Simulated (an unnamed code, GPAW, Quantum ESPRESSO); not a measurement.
# Bands by layer and vacuum level of monolayer Y2CI2, part 2 of 8

How far below the vacuum do the levels of monolayer Y2CI2 lie, and where along the normal do they sit? Spin–orbit coupling is left out of the bands unless a step names it.

unnamed code, Quantum ESPRESSO 7.5 and GPAW 26.7.0; DFT, LDA, plane-wave PAW, default files, scalar-relativistic (the session's first sound run).

So far, gap on the k-mesh (eV): step 2 (the crystal that the slab is cut from) 0.455.

## Step 3: Relaxing the atoms

System of this step: Y2CI2. The cell holds 5 atoms: 2 I, 2 Y and 1 C. Its edges and angles: a = 3.878 Å, b = 3.878 Å, c = 21.930 Å, α = 90.0°, β = 90.0°, γ = 120.0°. It derives from Y2CI2. How the cell was made: sheets cut from a layered crystal; 1 sheet. Regions: L1, 1 atom (1 I); L2, 1 atom (1 Y); L3, 1 atom (1 C); in, 1 atom (1 Y); rest, 1 atom (1 I). Vacuum lies along c.

Levels and vacuum steps follow bond lengths, so the atoms are relaxed first. A dispersion term is on. Its parameters are those fitted for PBE, a rough choice beside LDA, which binds strongly by itself.

input.yaml reads:

```yaml
crystal:
  lattice:
    - [3.878192971, 0.0, 0.0]
    - [-1.939096486, 3.358613634, 0.0]
    - [0.0, 0.0, 21.9296945808]
  atoms:
    - { symbol: I, position: [0.666666667, 0.333333333, 0.657997973] }
    - { symbol: "Y", position: [0.333333333, 0.666666667, 0.559705869] }
    - { symbol: C, position: [0.0, 0.0, 0.5] }
    - { symbol: "Y", position: [0.666666667, 0.333333333, 0.440294131] }
    - { symbol: I, position: [0.333333333, 0.666666667, 0.342002027] }
kpoints:
  mp_grid: { grid: [6, 6, 1] }
scf:
  occupations: { method: fermi_dirac, width: 0.02 }
  n_extra_bands: 8
hamiltonian:
  xc: lda
  pseudopotentials: { kind: paw }
  dispersion: d3bj
output:
  forces: true
  write_potential: true
  volumetric_format: []
relax:
  f_tol: 0.03
  max_steps: 45
  cell: { fix: [c, alpha, beta] }
```

Launch:

```bash
$ dft run input.yaml --threads 8 --pin off --max-ram 14336MiB --backend cpu --events-out ev --progress --plain --runs-dir out
```

Numbers of over 12 decimals in the logs are rounded to 6 here.

The program printed:

```text
Warning: the engine holds no damping parameters fitted to this dispersion correction and functional, so the run takes those fitted to pbe (hamiltonian.dispersion, under Limitations)
[...]
Crystal: 5 atoms, lattice volume = 285.642 Å³
Basis set: ecut = 420 eV, 5665 PW (Γ)
Bands: 38, of which v1, the nominal top of the filled ones, is band 30 counted from 1 (29 counted from 0)
Symmetry: 12 space group operations
[...]
k-points: 7 of 36
[...]
SCF iter   1: F=—  HF=-22452.203331 eV  |F-HF|=—  |Δ(HF+E_count)|=         —  Δρ=4.08e-3  dr2=4.81e-2  ethr=1.77e-3  ⟨swp⟩=7.7  Hψ=1276  notcnv=0
[...]
SCF iter   8: F=-22452.197984 eV  HF=-22452.197984 eV  |F-HF|=2.41e-8  |Δ(HF+E_count)|=   3.56e-7  Δρ=1.70e-6  dr2=1.63e-8  ethr=1.67e-10  ⟨swp⟩=9.9  Hψ=1728  notcnv=0
SCF 1 converged in 8 iterations: F = -22452.197984 eV  dr2 = 1.63e-8
[...]
relax step   1: F+E_penalty+E_count = -22452.19798384 eV  Δ(F+E_penalty+E_count) = +0.000e0 eV  max|allowed force component| = 5.114e-1 eV/Å  Δτ_max = 0.0000 Å  P = -2.644 GPa  Ω = 285.642 Å³  fix = [c, alpha, beta]  reactions: c -2.158 GPa  (8 SCF iters, dr2 threshold 1.00e-7 eV, accepted)
Crystal: 5 atoms, lattice volume = 265.376 Å³
Basis set: ecut = 420 eV, 5209 PW (Γ)
[...]
iter 1 solved again at ethr=2.59e-3 eV; its pass at ethr=3.10e-3 eV (dr2=1.55e0 eV) is discarded
[...]
SCF iter   8: F=-22452.129193 eV  HF=-22452.129193 eV  |F-HF|=1.84e-8  |Δ(HF+E_count)|=   9.21e-7  Δρ=8.82e-6  dr2=2.04e-7  ethr=8.33e-10  ⟨swp⟩=11.1  Hψ=1954  notcnv=0
SCF 2 converged in 8 iterations: F = -22452.129193 eV  dr2 = 2.04e-7
relax step   2: F+E_penalty+E_count = -22452.12919315 eV  Δ(F+E_penalty+E_count) = +6.879e-2 eV  max|allowed force component| = 2.110e0 eV/Å  Δτ_max = 0.1987 Å  P = +2.084 GPa  Ω = 265.376 Å³  energy of the carried Pulay correction = +3.994e-3 eV  fix = [c, alpha, beta]  (8 SCF iters, dr2 threshold 5.00e-7 eV, rejected (line search))
Crystal: 5 atoms, lattice volume = 271.986 Å³
Basis set: ecut = 420 eV, 5365 PW (Γ)
[...]
SCF iter  10: F=-22452.390661 eV  HF=-22452.390661 eV  |F-HF|=2.55e-11  |Δ(HF+E_count)|=  3.13e-10  Δρ=8.89e-8  dr2=1.80e-11  ethr=1.00e-12  ⟨swp⟩=7.7  Hψ=1358  notcnv=0
SCF 3 converged in 10 iterations: F = -22452.390661 eV  dr2 = 1.80e-11
relax step   3: F+E_penalty+E_count = -22452.39066058 eV  Δ(F+E_penalty+E_count) = -1.927e-1 eV  max|allowed force component| = 3.907e-1 eV/Å  Δτ_max = 0.0426 Å  P = -0.897 GPa  Ω = 271.986 Å³  energy of the carried Pulay correction = +2.659e-3 eV  fix = [c, alpha, beta]  reactions: c -0.867 GPa  (10 SCF iters, accepted)
[...]
relax step   4: F+E_penalty+E_count = -22452.41448044 eV  Δ(F+E_penalty+E_count) = -2.382e-2 eV  max|allowed force component| = 1.038e-1 eV/Å  Δτ_max = 0.0424 Å  P = +0.217 GPa  Ω = 267.144 Å³  energy of the carried Pulay correction = +3.634e-3 eV  fix = [c, alpha, beta]  reactions: c +0.435 GPa  (7 SCF iters, dr2 threshold 5.00e-7 eV, accepted)
[...]
relax step   5: F+E_penalty+E_count = -22452.41687578 eV  Δ(F+E_penalty+E_count) = -2.395e-3 eV  max|allowed force component| = 2.563e-2 eV/Å  Δτ_max = 0.0306 Å  P = +0.006 GPa  Ω = 266.271 Å³  energy of the carried Pulay correction = +3.811e-3 eV  fix = [c, alpha, beta]  reactions: c -0.119 GPa  (5 SCF iters, dr2 threshold 5.00e-7 eV, accepted)
[...]
relax step   6: F+E_penalty+E_count = -22452.41713400 eV  Δ(F+E_penalty+E_count) = -2.582e-4 eV  max|allowed force component| = 2.690e-3 eV/Å  Δτ_max = 0.0085 Å  P = +0.004 GPa  Ω = 266.935 Å³  energy of the carried Pulay correction = +3.676e-3 eV  fix = [c, alpha, beta]  reactions: c -0.003 GPa  (6 SCF iters, dr2 threshold 1.16e-8 eV, accepted)
[...]
SCF iter   7: F=-22452.414224 eV  HF=-22452.414224 eV  |F-HF|=2.91e-11  |Δ(HF+E_count)|=  7.28e-12  Δρ=4.88e-8  dr2=2.99e-12  ethr=1.00e-12  ⟨swp⟩=7.3  Hψ=1222  notcnv=0
SCF 7 converged in 7 iterations: F = -22452.414224 eV  dr2 = 2.99e-12
relax step   7: F+E_penalty+E_count = -22452.41422370 eV  Δ(F+E_penalty+E_count) = +2.910e-3 eV  max|allowed force component| = 2.558e-3 eV/Å  Δτ_max = 0.0000 Å  P = -0.006 GPa  Ω = 266.935 Å³  fix = [c, alpha, beta]  reactions: c -0.009 GPa  stress off target by 4.89e-3 GPa on what of the cell is left free  SCF on the basis re-selected at this cell (its energy is not comparable with the rows above)  (7 SCF iters)
basis re-selected at this cell: Δ(F+E_penalty+E_count) = +2.910e-3 eV, ΔP = -0.010 GPa vs the last step (what re-selecting the basis moved, of the pressure what is left beyond the Pulay correction that the steps carried, after the strain that the cell walked since its last selection, with what the two solves' SCF thresholds leave and, on support functions, any second-order correction that the steps lacked; it is no m [...]
WARN: The output density's exchange-correlation potential varies sharply where the density is thin. Do not read a vacuum level from v_tot or v_xc, or from such a field of the output density. On a cell that repeats whose density bears no net charge and no dipole along the vacuum's axis use v_es (v_loc + v_h of the components); under efield.dipole_correction with no amplitude use v_es + v_field, which holds any externa [...]
SCF converged after 7 iterations
Free energy (F): -22452.414224 eV
[...]
Internal energy: -22452.413942 eV  (E = F + TS)
E sigma→0 (E₀):  -22452.414083 eV
Entropy (-TS):   -0.000281 eV (-0.056 meV/atom)
Fermi energy:    1.850154 eV
[...]
--- Forces (eV/Å), atoms counted from 1 ---
  atom   1  I      0.00000000     0.00000000    -0.00076734
  atom   2  Y      0.00000000    -0.00000000     0.00255805
  atom   3  C     -0.00000000    -0.00000000     0.00000000
  atom   4  Y     -0.00000000    -0.00000000    -0.00255805
  atom   5  I     -0.00000000    -0.00000000     0.00076734
  max |Σ_I F_I| component: 1.79e-17 eV/Å
--- Stress (GPa, compression-positive) ---
       -0.004889      -0.000000      -0.000000
        0.000000      -0.004889      -0.000000
       -0.000000      -0.000000      -0.009378
  P = ⅓ Tr σ = -0.0064 GPa (-0.064 kbar)
--- Band table (eV; the first three rows and the last of 7) ---
  k-point 0: bands = [... 26 lower, 0.9958, 0.9958, 1.7604, 1.7604, 4.0067, 4.0067, 4.2085, 5.3401, ... 4 higher]
  k-point 1: bands = [... 26 lower, 0.5478, 0.7169, 0.7339, 1.3797, 3.2804, 4.4553, 4.5266, 5.2382, ... 4 higher]
  k-point 2: bands = [... 26 lower, 0.2441, 0.4158, 0.7548, 1.2309, 2.2974, 4.8528, 5.4508, 5.6128, ... 4 higher]
  k-point 6: bands = [... 26 lower, -1.0105, 0.3407, 0.3407, 1.1008, 4.1609, 4.6030, 4.6030, 5.6212, ... 4 higher]
--- Relaxed structure (6 steps of the walk, 5 accepted, 1 SCFs on fresh bases) ---
  F+E_penalty+E_count = -22452.41422370 eV   max|allowed force component| = 2.558e-3 eV/Å   (the final SCF, on the basis selected at the relaxed cell)
  cell:  # Å, volume = 266.9353 Å³
    - [3.749051, 2.790624820661584e-10, 0]
    - [-1.874526, 3.246774, 0]
    - [0, 0, 21.9296945808]
  atoms:
    - { symbol: I, position: [0.666667, 0.333333, 0.655130] }
    - { symbol: Y, position: [0.333333, 0.666667, 0.558712] }
    - { symbol: C, position: [0, 0, 0.5] }
    - { symbol: Y, position: [0.666667, 0.333333, 0.441288] }
    - { symbol: I, position: [0.333333, 0.666667, 0.344870] }
```

Elapsed: 9.1 s, on 8 threads of Arm Neoverse N1, shared host; peak memory 0.71 GiB; 61 s of CPU time.

The steps of the relaxation:

```tsv
step	energy less that of the first step (eV)	largest force component (eV/Å)	pressure (GPa)	volume (Å³)
1	0.0000	0.5114	-2.64	285.64
2	0.0688	2.1097	2.08	265.38
3	-0.1927	0.3907	-0.90	271.99
4	-0.2165	0.1038	0.22	267.14
5	-0.2189	0.0256	0.01	266.27
6	-0.2192	0.0027	0.00	266.94
7*	-0.2162	0.0026	-0.01	266.94
```

Relaxation steps marked * repeat the geometry before them on a plane-wave basis chosen anew for their cell, so energy and pressure can jump there. Relaxation step 2 was tried and not accepted.

Forces are held to the 12 operations that the run works with; a distortion that breaks them can't arise in this run.

```tsv
cell as run	before	after	change
a (Å)	3.878	3.749	-3.3 %
b (Å)	3.878	3.749	-3.3 %
```

The atoms that moved most (Å, along periodic axes as changes of fractional coordinates times the final cell, across vacuum about the mean position):

```tsv
atom	dx	dy	dz	length
I1	0.000	0.000	-0.063	0.063
I5	0.000	0.000	0.063	0.063
Y4	0.000	0.000	0.022	0.022
Y2	0.000	0.000	-0.022	0.022
```

The relaxed structure:

```xyz
5
Lattice="3.7491 0.0000 0.0000 -1.8745 3.2468 0.0000 0.0000 0.0000 21.9297" Properties=species:S:1:pos:R:3
I     1.8745    1.0823   14.3668
Y     0.0000    2.1645   12.2524
C     0.0000    0.0000   10.9648
Y     1.8745    1.0823    9.6773
I     0.0000    2.1645    7.5629
```

Numbers from this step:

```
free energy                                                         : -22452.4142 eV
energy at zero smearing                                             : -22452.4141 eV
Fermi energy                                                        : 1.850 eV
pressure                                                            : -0.006385 GPa
gap on the k-mesh                                                   : 0.1877 eV
ionisation potential, upper face                                    : 5.105 eV
upper vacuum level less the lowest empty level (Kohn–Sham affinity) : 4.917 eV
ionisation potential, lower face                                    : 5.105 eV
```

The relaxation ends with a largest force component of 0.0026 eV/Å.

[end of part 2 of 8]

[Logs are printed without paths, hosts, clocks, repeated set-up lines and the standing remarks that a program may print on its own settings, such as how far it seeks lower states.]

[Hosts, paths, dates, database ids (printed as entryN), source tags and the programs' standing remarks are cut or masked in the printed files.]

[Maps of the electrostatic potential energy from the unnamed code leave out the sawtooth potential of an applied field or a dipole correction, so their vacuum need not be flat; work functions include it.]
